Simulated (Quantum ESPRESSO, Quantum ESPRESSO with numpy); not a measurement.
# Strain and the band edges of BN, part 2 of 2

What does a small strain do to the gap and valleys of BN? The cell was relaxed beforehand at this level; its volume lies 7.6 % under that of the starting entry.

Quantum ESPRESSO 7.5; DFT LDA, scalar-relativistic, plane waves, GBRV ultrasoft pseudopotentials.

So far. Step 2 (Ground state): At this level the gap is 3.33 eV on the k-mesh of the self-consistent run, which can miss the band edges. Step 3 (Curvature at the band edges): The refined gap is 3.221 eV, 104 meV under the value on the ground-state mesh, which misses an extremum.

### Step 17. Strained cell: along z, +1 % (continued)

From the highest filled level of the list; bands 1 to 4 are filled. Levels at the listed points:

| k1 | k2 | k3 | band 2 (eV) | band 3 (eV) | band 4 (eV) | band 5 (eV) | band 6 (eV) | band 7 (eV) |
| --- | --- | --- | --- | --- | --- | --- | --- | --- |
| 0 | 0.5 | 0.5 | -8.983 | -4.355 | -1.958 | 3.143 | 9.838 | 14.52 |
| -0.4994 | 0.3657 | -0.1336 | -8.531 | -6.916 | 0 | 4.977 | 11.88 | 13.28 |
| -0.4994 | -0.3657 | 0.1349 | -8.531 | -6.916 | 0 | 4.977 | 11.88 | 13.28 |

### Step 18. Ground state of the strained cell: along z, -1 %

The cell differs from the one that the last finished run ended in (a 3.918 → 3.895 Å, b 2.509 → 2.472 Å, β 39.1 → 38.6°, γ 61.2 → 61.8°).

The input, relax.in:

```
&control
   calculation = 'relax'
   prefix = 'x'
   outdir = './tmp'
   pseudo_dir = './pseudo'
   tprnfor = .true.
   tstress = .true.
   forc_conv_thr = 1.5d-04
   etot_conv_thr = 1.0d-06
   nstep = 40
/
&system
   ibrav = 0
   nat = 2
   ntyp = 2
   ecutwfc = 45.0
   ecutrho = 270.0
   occupations = 'fixed'
   nbnd = 6
/
&electrons
   conv_thr = 1.0d-10
   mixing_beta = 0.7
   electron_maxstep = 100
/
&ions
/
ATOMIC_SPECIES
 B      10.8100  B.upf
 N      14.0070  N.upf
CELL_PARAMETERS angstrom
     0.000000000    3.257937798    2.134112392
     1.246631953    0.000000000    2.134112392
     1.246631953    3.257937798    0.000000000
ATOMIC_POSITIONS crystal
 B      0.000133308   0.000133308   0.999866692
 N      0.666566692   0.666566692   0.333433308
K_POINTS automatic
 8 8 8 0 0 0
```

Started as:

```bash
OMP_NUM_THREADS=1 mpirun -n 4 pw.x -nk 4 -in relax.in > relax.out
```

The job ended after 4.5 s (4 MPI ranks of Intel Xeon Platinum 8488C (Sapphire Rapids), shared host; peak memory 0.13 GiB; 17 s of CPU time).

### Step 19. Strained cell: along z, -1 %

The input, bands.in:

```
&control
  verbosity = 'high'
   calculation = 'bands'
   prefix = 'x'
   outdir = './tmp'
   pseudo_dir = './pseudo'
/
&system
  nbnd = 10
   ibrav = 0
   nat = 2
   ntyp = 2
   ecutwfc = 45.0
   ecutrho = 270.0
   occupations = 'fixed'
/
&electrons
  diago_full_acc = .true.
  diago_thr_init = 1.0d-9
   conv_thr = 1.0d-10
   mixing_beta = 0.7
   electron_maxstep = 100
/
ATOMIC_SPECIES
 B      10.8100  B.upf
 N      14.0070  N.upf
CELL_PARAMETERS angstrom
     0.000000000    3.257937798    2.134112392
     1.246631953    0.000000000    2.134112392
     1.246631953    3.257937798    0.000000000
ATOMIC_POSITIONS crystal
 B      0.000527695   0.000527695   0.999472305
 N      0.666172305   0.666172305   0.333827695
K_POINTS crystal
 3
   0.000000000  0.500000000  0.500000000 1
  -0.499363929  0.365718334 -0.133640868 1
  -0.499363929 -0.365723061  0.134917737 1
```

Started as:

```bash
OMP_NUM_THREADS=1 mpirun -n 4 pw.x -nk 4 -in bands.in > bands.out
```

Wall time 1.6 s (4 MPI ranks); peak memory 0.13 GiB.

From the highest filled level of the list; bands 1 to 4 are filled. Levels at the listed points:

| k1 | k2 | k3 | band 2 (eV) | band 3 (eV) | band 4 (eV) | band 5 (eV) | band 6 (eV) | band 7 (eV) |
| --- | --- | --- | --- | --- | --- | --- | --- | --- |
| 0 | 0.5 | 0.5 | -9.051 | -4.644 | -1.876 | 3.304 | 9.724 | 14.58 |
| -0.4994 | 0.3657 | -0.1336 | -8.644 | -7.061 | 0 | 5.02 | 12.17 | 13.42 |
| -0.4994 | -0.3657 | 0.1349 | -8.644 | -7.061 | 0 | 5.02 | 12.17 | 13.42 |

### Step 20. Deformation potentials

Levels of different cells share no zero. Differences between bands need none; single edges are taken against the potential at the nuclei.

This step: DFT LDA, scalar-relativistic, plane waves, GBRV ultrasoft pseudopotentials (Quantum ESPRESSO with numpy post-processing).

Numbers from this step:

- modulus for uniform scaling (Voigt): 255.6 GPa
- conduction volume potential: 3.586 eV, from the electrostatic potential at the nuclei
- valence volume potential: 3.474 eV, from the electrostatic potential at the nuclei
- longitudinal constants: 912.4, 30.4, 918.4 GPa, along x, y and z of the run's Cartesian frame, ions relaxed
- effective acoustic potentials: 5.93, 5.09 eV, electrons and holes, as the scattering model takes them: the volume part, with a shear part where a uniaxial potential or b and d were obtained; below cubic symmetry the r.m.s. over the strain directions that were run, each counted once
- bulk modulus: 28.8 GPa
- volume deformation potential of the gap: 0.111 eV, dE_gap/dlnV

Central differences at +-0.01; hydro per unit volume strain; mean over a degenerate set; potential at the nuclei: smooth potential under a Gaussian of 0.2 Å, mean over atoms; neither reference gives absolute potentials. Deformation, by row:

| strain | band | point | kx (Å⁻¹) | ky (Å⁻¹) | kz (Å⁻¹) | dE/d(strain), from the electrostatic potential at the nuclei (eV) | the same from the deepest semicore band (eV) | lowest branch less the mean (eV) | highest branch less the mean (eV) |
| --- | --- | --- | --- | --- | --- | --- | --- | --- | --- |
| hydro | conduction | T | 0 | -0.964 | -1.457 | 3.586 | - | - | - |
| hydro | valence | (0.5,0.37,-0.13) | -0.677 | 0.001 | 1.457 | 3.474 | - | - | - |
| xx | conduction | T | 0 | -0.964 | -1.457 | 8.933 | - | - | - |
| xx | valence | (0.5,0.37,-0.13) | -0.677 | 0.001 | 1.457 | 6.674 | - | - | - |
| yy | conduction | T | 0 | -0.964 | -1.457 | 4.392 | - | - | - |
| yy | valence | (0.5,0.37,-0.13) | -0.677 | 0.001 | 1.457 | -1.75 | - | - | - |
| zz | conduction | T | 0 | -0.964 | -1.457 | -2.551 | - | - | - |
| zz | valence | (0.5,0.37,-0.13) | -0.677 | 0.001 | 1.457 | 5.494 | - | - | - |

One per cent more volume, by uniform scaling, moves the gap of 3.22 eV by +1 meV.

### Step 21. Summary of results

```json
{
  "modulus for uniform scaling (Voigt)": "255.6 GPa",
  "conduction volume potential": "3.586 eV, from the electrostatic potential at the nuclei",
  "valence volume potential": "3.474 eV, from the electrostatic potential at the nuclei",
  "longitudinal constants": "912.4, 30.4, 918.4 GPa, along x, y and z of the run's Cartesian frame, ions relaxed",
  "effective acoustic potentials": "5.93, 5.09 eV, electrons and holes, as the scattering model takes them: the volume part, with a shear part where a uniaxial potential or b and d were obtained; below cubic symmetry the r.m.s. over the strain directions that were run, each counted once",
  "bulk modulus": "28.8 GPa",
  "volume deformation potential of the gap": "0.111 eV, dE_gap/dlnV"
}
```

The gap changes by 0.11 eV per unit of uniform volume strain; no pressure coefficient is given, since the simple scheme used here fails for monoclinic and triclinic cells, for very soft cells and where levels near the edge can cross. The gap hardly moves with uniform scaling of the cell. Differences between bands need no reference. Shifts of a single edge depend on the reference, and the one used here is not absolute.

[Launcher and loader lines and one remark on files are left out of these logs.]

[Logs are printed without paths, hosts, clocks, repeated set-up lines and the standing remarks that a program may print on its own settings, such as how far it seeks lower states.]

[Hosts, paths, dates, database ids (printed as entryN), source tags and the programs' standing remarks are cut or masked in the printed files.]
